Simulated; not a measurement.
# LaN: band edges against volume, part 2 of 4

Wanted: the band edges of LaN over a range of volumes. The cell was relaxed beforehand at this level; its volume lies 5.1 % under that of the starting entry.

DFT LDA, scalar-relativistic, plane waves, PAW.

So far, gap on the ground-state mesh (eV): step 2 (tighter thresholds) 0.926.

**5. Curvature at the band edges, V/V0 1.06**

The curvature is taken from levels at small steps around each extremum, in 13 directions and at two step lengths.

input.yaml

```yaml
crystal:
  lattice:
    - [4.1142496128, -2.871e-07, 0.0]
    - [-2.0571245577, 3.5630448257, 0.0]
    - [0.0, 0.0, 6.0237793235]
  atoms:
    - { symbol: La, position: [0.3333333333, 0.6666666667, 1.0015279325] }
    - { symbol: La, position: [0.6666666667, 0.3333333333, 0.5015279325] }
    - { symbol: "N", position: [0.3333333333, 0.6666666667, 0.4084720675] }
    - { symbol: "N", position: [0.6666666667, 0.3333333333, 0.9084720675] }
kpoints:
  mp_grid: { grid: [9, 9, 6] }
hamiltonian:
  xc: lda
scf:
  occupations: { method: gaussian, width: 0.01 }
  n_extra_bands: 10
output:
  eigenvalues: true
  eigenstates:
    kpoints:
      - [0.0, 0.0, 0.0]
      - [0.005238425, -0.002619212, 0.0]
      - [0.0, 0.00453661, 0.0]
      - [0.0, 0.0, 0.007669714]
      - [0.003704126, 0.001355805, 0.0]
      - [0.003704126, -0.00505993, 0.0]
      - [0.003704126, -0.001852063, 0.005423307]
      - [0.003704126, -0.001852063, -0.005423307]
      [... 257 more points cut here ...]
checkpoint:
  read: start.run
  write: ck
  compress: false
  write_wavefunctions: false
  write_every: 100000
```

Command:

```console
$ dft run input.yaml --threads 4 --pin off --max-ram 8192MiB --backend cpu --events-out ev --progress --plain --runs-dir out
```

Numbers of over 12 decimals in the logs are rounded to 6 here.

The program printed:

```text
[...]
Crystal: 4 atoms, lattice volume = 88.304 Å³
Basis set: ecut = 420 eV, 1713 PW (Γ)
Bands: 26, of which v1, the nominal top of the filled ones, is band 16 counted from 1 (15 counted from 0)
Symmetry: 12 space group operations
[...]
k-points: 48 of 486 (time reversal used)
[...]
SCF iter   2: F=-12905.300479 eV  HF=-12905.300479 eV  |F-HF|=6.91e-11  |Δ(HF+E_count)|=   2.36e-9  Δρ=3.15e-7  dr2=8.72e-11  ethr=1.00e-12  ⟨swp⟩=6.4  Hψ=4713  notcnv=0
SCF 1 converged in 2 iterations: F = -12905.300479 eV  dr2 = 8.72e-11
[...]
SCF converged after 2 iterations
Free energy (F): -12905.300479 eV
[...]
Internal energy: -12905.300479 eV  (E = F + TS)
E sigma→0 (E₀):  -12905.300479 eV
Fermi energy:    9.593773 eV
[...]
--- Band table (eV; the first three rows and the last of 48) ---
  k-point 0: bands = [... 12 lower, 7.4602, 7.4602, 7.5028, 8.5674, 10.0759, 11.9097, 11.9097, 12.1014, ... 6 higher]
  k-point 1: bands = [... 12 lower, 7.3072, 7.3973, 7.3973, 8.2626, 10.3451, 11.9845, 12.0057, 12.0057, ... 6 higher]
  k-point 2: bands = [... 12 lower, 7.0710, 7.2426, 7.2426, 7.6467, 10.8425, 11.6997, 12.2118, 12.2118, ... 6 higher]
  k-point 47: bands = [... 12 lower, 7.8521, 7.8521, 8.2241, 8.2241, 11.1201, 11.1201, 12.4949, 12.4949, ... 6 higher]
```

Wall time 9.9 s (4 threads of Arm Neoverse V2, shared host); peak memory 0.54 GiB.

Numbers from this step:

```
gap                             : 0.9644 eV
least direct gap at the extrema : 1.508 eV
```

Principal masses from central differences at 0.008 and 0.03 1/Å; none where several bands meet, where no mass tensor could be fitted or where the gap at the point is too small for a parabola. Band extrema:

```csv
band,point,k1,k2,k3,valleys in the zone,degeneracy,E - E_VBM (eV),direct gap there (eV),m1 (m_e),m2 (m_e),m3 (m_e),DOS mass of one valley (m_e),conductivity mass (m_e),non-parabolicity (1/eV)
conduction,Γ,0,0,0,1,1,0.9644,1.508,0.361,0.42,0.42,0.399,0.398,-
conduction,"(0,0.37,0)",0,0.3705,0,6,1,1.503,2.022,0.554,0.634,0.659,0.614,0.612,-
conduction,K,0.3333,0.3333,0,2,1,1.594,1.594,0.513,0.513,2.33,0.85,0.693,-
valence,K,0.3333,0.3333,0,2,1,0,1.594,-,-,-,-,-,-
valence,Γ,0,0,0,1,1,-0.5441,1.508,0.343,5.41,5.53,2.17,0.913,-
```

Cartesian directions of the cell. Directional masses, by row:

```
      band       point  branch from the edge  offset from the edge (eV)  m along 100 (m_e)  m along 010 (m_e)  m along 001 (m_e)  m along 110 (m_e)  m along 101 (m_e)  m along 011 (m_e)  m along 111 (m_e)
conduction           Γ                     1                          0               0.42               0.42              0.361               0.42              0.388              0.388              0.398
conduction  (0,0.37,0)                     1                          0              0.659              0.635              0.554              0.646              0.601               0.59              0.612
conduction           K                     1                          0              0.513              0.513               2.34              0.513               0.84               0.84              0.693
   valence           K                     1                          0                  -                  -              0.957                  -               1.93               1.93               2.89
   valence           Γ                     1                          0               4.96               4.96              0.338               5.34              0.652              0.654              0.916
```

At V/V0 = 1.06 the gap is 0.96 eV, from K to Γ.

**6. Another volume, V/V0 1.03**

The next volume of the series.

The cell differs from the one that the last finished run ended in (a 4.114 → 4.141 Å, b 4.114 → 4.141 Å, c 6.024 → 5.777 Å).

input.yaml

```yaml
crystal:
  lattice:
    - [4.1414643569, -2.89e-07, 0.0]
    - [-2.0707319281, 3.5866134865, 0.0]
    - [0.0, 0.0, 5.7766204153]
  atoms:
    - { symbol: La, position: [0.3333333333, 0.6666666667, 0.9927336548] }
    - { symbol: La, position: [0.6666666667, 0.3333333333, 0.4927336548] }
    - { symbol: "N", position: [0.3333333333, 0.6666666667, 0.4172663452] }
    - { symbol: "N", position: [0.6666666667, 0.3333333333, 0.9172663452] }
kpoints:
  mp_grid: { grid: [9, 9, 6] }
hamiltonian:
  xc: lda
scf:
  occupations: { method: gaussian, width: 0.02 }
output:
  forces: true
  stress: true
  eigenvalues: true
relax:
  adjacent_minimum: "off"
  f_tol: 0.001
  max_steps: 60
  cell: { stress_tol: 0.02, fix: [volume] }
```

The program printed:

```text
[...]
Crystal: 4 atoms, lattice volume = 85.805 Å³
Basis set: ecut = 420 eV, 1651 PW (Γ)
Bands: 20, of which v1, the nominal top of the filled ones, is band 16 counted from 1 (15 counted from 0)
Symmetry: 12 space group operations
[...]
k-points: 48 of 486 (time reversal used)
[...]
--- Relaxed structure (6 steps of the walk, 6 accepted, 3 SCFs on fresh bases) ---
[...]
cell:  # Å, volume = 85.8049 Å³
    - [4.105117, -2.8650293158405735e-7, 0]
    - [-2.052558, 3.555136, 0]
    - [0, 0, 5.879366]
  atoms:
    - { symbol: La, position: [0.333333, 0.666667, 0.997659] }
    - { symbol: La, position: [0.666667, 0.333333, 0.497659] }
    - { symbol: N, position: [0.333333, 0.666667, 0.412341] }
    - { symbol: N, position: [0.666667, 0.333333, 0.912341] }
[key lines of the parts left out:]
SCF converged after 5 iterations
Free energy (F): -12905.357311 eV
Fermi energy:    10.028470 eV
P = ⅓ Tr σ = -2.5100 GPa (-25.100 kbar)
```

Run time: 18 s. Hardware: 4 threads; peak memory 0.4 GiB; 67 s of CPU time.

The steps of the relaxation:

```csv
step,energy less that of the first step (eV),largest force component (eV/Å),pressure (GPa),volume (Å³)
1,0.0000,0.0531,-3.01,85.80
2,-0.0024,0.0108,-2.80,85.80
3,-0.0036,0.0071,-2.56,85.80
4,-0.0036,0.0001,-2.56,85.80
5*,-0.0039,0.0003,-2.56,85.80
6,-0.0039,0.0002,-2.53,85.80
7*,-0.0039,0.0001,-2.53,85.80
8,-0.0039,0.0000,-2.51,85.80
9*,-0.0039,0.0000,-2.51,85.80
```

Relaxation steps marked * repeat the geometry before them on a plane-wave basis chosen anew for their cell, so energy and pressure can jump there.

Forces are held to the 12 operations that the run works with; a distortion that breaks them can't arise in this run.

| conventional cell, symmetrised | before | after | change |
| --- | --- | --- | --- |
| a (Å) | 4.141 | 4.105 | -0.9 % |
| b (Å) | 4.141 | 4.105 | -0.9 % |
| c (Å) | 5.777 | 5.879 | +1.8 % |
| volume (Å³/atom) | 21.45 | 21.45 | +0.0 % |

The atoms that moved most (Å, as changes of fractional coordinates times the final cell):

```
atom     dx     dy      dz  length
 La2  0.000  0.000   0.029   0.029
  N4  0.000  0.000  -0.029   0.029
 La1  0.000  0.000   0.029   0.029
  N3  0.000  0.000  -0.029   0.029
```

The relaxed structure:

```xyz
4
Lattice="4.1051 0.0000 0.0000 -2.0526 3.5551 0.0000 0.0000 0.0000 5.8794" Properties=species:S:1:pos:R:3 pbc="T T T"
La    0.0000    2.3701    5.8656
La    2.0526    1.1850    2.9259
N     0.0000    2.3701    2.4243
N     2.0526    1.1850    5.3640
```

The relaxation ends with a largest force component of 1.8e-5 eV/Å.

**7. Band mesh and path, V/V0 1.03**

input.yaml

```yaml
crystal:
  lattice:
    - [4.1051174824, -2.865e-07, 0.0]
    - [-2.0525584931, 3.5551361685, 0.0]
    - [0.0, 0.0, 5.8793661247]
  atoms:
    - { symbol: La, position: [0.3333333333, 0.6666666667, 0.9976592809] }
    - { symbol: La, position: [0.6666666667, 0.3333333333, 0.4976592809] }
    - { symbol: "N", position: [0.3333333333, 0.6666666667, 0.4123407191] }
    - { symbol: "N", position: [0.6666666667, 0.3333333333, 0.9123407191] }
kpoints:
  mp_grid: { grid: [9, 9, 6] }
  band_path:
    path:
      - [[0.0, 0.0, 0.0], [0.5, 0.0, 0.0], [0.33333333, 0.33333333, 0.0], [0.0, 0.0, 0.0], [0.0, 0.0, 0.5], [0.5, 0.0, 0.5], [0.33333333, 0.33333333, 0.5], [0.0, 0.0, 0.5]]
      - [[0.5, 0.0, 0.5], [0.5, 0.0, 0.0]]
      - [[0.33333333, 0.33333333, 0.5], [0.33333333, 0.33333333, 0.0]]
    npoints: 8
hamiltonian:
  xc: lda
scf:
  occupations: { method: gaussian, width: 0.01 }
  n_extra_bands: 10
output:
  eigenvalues: true
  boltztrap: { nscf_kmesh: [12, 12, 8] }
checkpoint:
  read: start.run
  write: ck
  compress: false
  write_wavefunctions: false
  write_every: 100000
```

The program printed:

```text
[...]
Crystal: 4 atoms, lattice volume = 85.805 Å³
Basis set: ecut = 420 eV, 1651 PW (Γ)
Bands: 26, of which v1, the nominal top of the filled ones, is band 16 counted from 1 (15 counted from 0)
Symmetry: 12 space group operations
[...]
k-points: 48 of 486 (time reversal used)
[...]
--- Band table (eV; the first three rows and the last of 48) ---
  k-point 0: bands = [... 12 lower, 7.7587, 7.7587, 7.9245, 9.0548, 10.4980, 12.2253, 12.2253, 12.5895, ... 6 higher]
  k-point 1: bands = [... 12 lower, 7.6893, 7.6897, 7.6897, 8.7179, 10.7693, 12.3394, 12.3394, 12.4494, ... 6 higher]
  k-point 2: bands = [... 12 lower, 7.4049, 7.5212, 7.5212, 8.0354, 11.2537, 12.1308, 12.5874, 12.5874, ... 6 higher]
  k-point 47: bands = [... 12 lower, 8.0928, 8.0928, 8.6786, 8.6786, 11.4269, 11.4269, 12.8731, 12.8731, ... 6 higher]
[key lines of the parts left out:]
SCF converged after 2 iterations
Free energy (F): -12905.357311 eV
Fermi energy:    10.028360 eV
```

Run time: 5.5 s. Hardware: 4 threads; peak memory 0.4 GiB.

**8. Effective masses, V/V0 1.03**

input.yaml, the sections that differ from step 7:

```yaml
kpoints:
  mp_grid: { grid: [9, 9, 6] }
output:
  eigenvalues: true
  eigenstates:
    kpoints:
      - [0.0, 0.0, 0.0]
      - [0.005226798, -0.002613399, 0.0]
      - [0.0, 0.00452654, 0.0]
      - [0.0, 0.0, 0.007485841]
      - [0.003695904, 0.001352795, 0.0]
      - [0.003695905, -0.005048699, 0.0]
      - [0.003695904, -0.001847952, 0.005293289]
      - [0.003695904, -0.001847952, -0.005293289]
      [... 257 more points cut here ...]
# crystal, hamiltonian, scf, checkpoint: as in step 7
```

The program printed:

```text
[...]
Crystal: 4 atoms, lattice volume = 85.805 Å³
Basis set: ecut = 420 eV, 1651 PW (Γ)
Bands: 26, of which v1, the nominal top of the filled ones, is band 16 counted from 1 (15 counted from 0)
Symmetry: 12 space group operations
[...]
k-points: 48 of 486 (time reversal used)
[...]
--- Band table (eV; the first three rows and the last of 48) ---
  k-point 0: bands = [... 12 lower, 7.7587, 7.7587, 7.9245, 9.0548, 10.4980, 12.2253, 12.2253, 12.5895, ... 6 higher]
  k-point 1: bands = [... 12 lower, 7.6893, 7.6897, 7.6897, 8.7179, 10.7693, 12.3394, 12.3394, 12.4494, ... 6 higher]
  k-point 2: bands = [... 12 lower, 7.4049, 7.5212, 7.5212, 8.0354, 11.2537, 12.1308, 12.5874, 12.5874, ... 6 higher]
  k-point 47: bands = [... 12 lower, 8.0928, 8.0928, 8.6786, 8.6786, 11.4269, 11.4269, 12.8731, 12.8731, ... 6 higher]
[key lines of the parts left out:]
SCF converged after 2 iterations
Free energy (F): -12905.357311 eV
Fermi energy:    10.028360 eV
```

Wall time 9.3 s (4 threads); peak memory 0.53 GiB; 36 s of CPU time.

Principal masses from central differences at 0.008 and 0.03 1/Å; none where several bands meet, where no mass tensor could be fitted or where the gap at the point is too small for a parabola. Band extrema:

```
      band       point      k1      k2  k3  valleys in the zone  degeneracy  E - E_VBM (eV)  direct gap there (eV)  m1 (m_e)  m2 (m_e)  m3 (m_e)  DOS mass of one valley (m_e)  conductivity mass (m_e)  non-parabolicity (1/eV)
conduction           Γ       0       0   0                    1           1          0.9394                  1.443     0.368      0.43      0.43                         0.408                    0.407                        -
conduction  (0,0.38,0)       0  0.3821   0                    6           1            1.41                  1.973     0.538     0.694     0.744                         0.653                    0.646                        -
conduction           K  0.3333  0.3333   0                    2           1           1.439                  1.439     0.489     0.489      2.33                         0.823                    0.664                        -
   valence           K  0.3333  0.3333   0                    2           1               0                  1.439      1.06      6.89      6.89                          3.69                     2.43                        -
   valence           Γ       0       0   0                    1           1         -0.5038                  1.443     0.321      2.62      2.62                           1.3                    0.773                        -
```

At V/V0 = 1.03 the gap is 0.94 eV, from K to Γ, against 0.96 eV (K to Γ) at 1.06.

**9. Another volume, V/V0 0.97**

The next volume of the series.

The cell differs from the one that the last finished run ended in (a 4.105 → 4.059 Å, b 4.105 → 4.059 Å, c 5.879 → 5.662 Å).

input.yaml

```yaml
crystal:
  lattice:
    - [4.0594334983, -2.833e-07, 0.0]
    - [-2.0297165038, 3.5155726762, 0.0]
    - [0.0, 0.0, 5.6622016756]
  atoms:
    - { symbol: La, position: [0.3333333333, 0.6666666667, 0.9927336548] }
    - { symbol: La, position: [0.6666666667, 0.3333333333, 0.4927336548] }
    - { symbol: "N", position: [0.3333333333, 0.6666666667, 0.4172663452] }
    - { symbol: "N", position: [0.6666666667, 0.3333333333, 0.9172663452] }
kpoints:
  mp_grid: { grid: [9, 9, 6] }
hamiltonian:
  xc: lda
scf:
  occupations: { method: gaussian, width: 0.02 }
output:
  forces: true
  stress: true
  eigenvalues: true
relax:
  adjacent_minimum: "off"
  f_tol: 0.001
  max_steps: 60
  cell: { stress_tol: 0.02, fix: [volume] }
```

The program printed:

```text
[...]
Crystal: 4 atoms, lattice volume = 80.807 Å³
Basis set: ecut = 420 eV, 1591 PW (Γ)
Bands: 20, of which v1, the nominal top of the filled ones, is band 16 counted from 1 (15 counted from 0)
Symmetry: 12 space group operations
[...]
k-points: 48 of 486 (time reversal used)
[...]
cell:  # Å, volume = 80.8066 Å³
    - [4.092252, -2.8559324558445625e-7, 1.2048112635493105e-18]
    - [-2.046126, 3.543994, -6.0240541332242515e-19]
    - [1.680501567043865e-18, 0, 5.571748]
  atoms:
    - { symbol: La, position: [0.333333, 0.666667, 0.987787] }
    - { symbol: La, position: [0.666667, 0.333333, 0.487787] }
    - { symbol: N, position: [0.333333, 0.666667, 0.422213] }
    - { symbol: N, position: [0.666667, 0.333333, 0.922213] }
[key lines of the parts left out:]
SCF converged after 5 iterations
Free energy (F): -12905.354996 eV
Fermi energy:    10.967452 eV
P = ⅓ Tr σ = 2.9892 GPa (29.892 kbar)
```

The job ended after 15 s (4 threads; peak memory 0.4 GiB; 56 s of CPU time).

Relaxation path:

| step | energy less that of the first step (eV) | largest force component (eV/Å) | pressure (GPa) | volume (Å³) |
| --- | --- | --- | --- | --- |
| 1 | 0.0000 | 0.0596 | 3.48 | 80.81 |
| 2 | -0.0025 | 0.0199 | 3.28 | 80.81 |
| 3 | -0.0038 | 0.0076 | 3.00 | 80.81 |
| 4 | -0.0038 | 0.0016 | 3.01 | 80.81 |
| 5 | -0.0038 | 0.0000 | 3.02 | 80.81 |
| 6* | -0.0041 | 0.0002 | 3.02 | 80.81 |
| 7 | -0.0041 | 0.0001 | 2.99 | 80.81 |
| 8* | -0.0042 | 0.0001 | 2.99 | 80.81 |

Relaxation steps marked * repeat the geometry before them on a plane-wave basis chosen anew for their cell, so energy and pressure can jump there.

The run keeps the 12 symmetry operations that it works with, so distortions that break them were not tested.

```
conventional cell, symmetrised  before  after  change
                         a (Å)   4.059  4.092  +0.8 %
                         b (Å)   4.059  4.092  +0.8 %
                         c (Å)   5.662  5.572  -1.6 %
              volume (Å³/atom)   20.20  20.20  -0.0 %
```

The atoms that moved most (Å, as changes of fractional coordinates times the final cell):

```
atom     dx     dy      dz  length
 La1  0.000  0.000  -0.028   0.028
  N3  0.000  0.000   0.028   0.028
  N4  0.000  0.000   0.028   0.028
 La2  0.000  0.000  -0.028   0.028
```

Final coordinates:

```cif
data_structure
_symmetry_space_group_name_H-M 'P 1'
_symmetry_Int_Tables_number 1
_cell_length_a 4.0923
_cell_length_b 4.0923
_cell_length_c 5.5717
_cell_angle_alpha 90.000
_cell_angle_beta 90.000
_cell_angle_gamma 120.000
_cell_volume 80.81
loop_
_atom_site_label
_atom_site_type_symbol
_atom_site_fract_x
_atom_site_fract_y
_atom_site_fract_z
_atom_site_occupancy
La1 La 0.33333 0.66667 0.98779 1
La2 La 0.66667 0.33333 0.48779 1
N3 N 0.33333 0.66667 0.42221 1
N4 N 0.66667 0.33333 0.92221 1
```

The relaxation ends with a largest force component of 1.5e-4 eV/Å.

(Part 2 of 4 ends here.)

[Launcher and loader lines and one remark on files are left out of these logs.]

[Logs are printed without paths, hosts, clocks, repeated set-up lines and the standing remarks that a program may print on its own settings, such as how far it seeks lower states.]

[Hosts, paths, dates, database ids (printed as entryN), source tags and the programs' standing remarks are cut or masked in the printed files.]
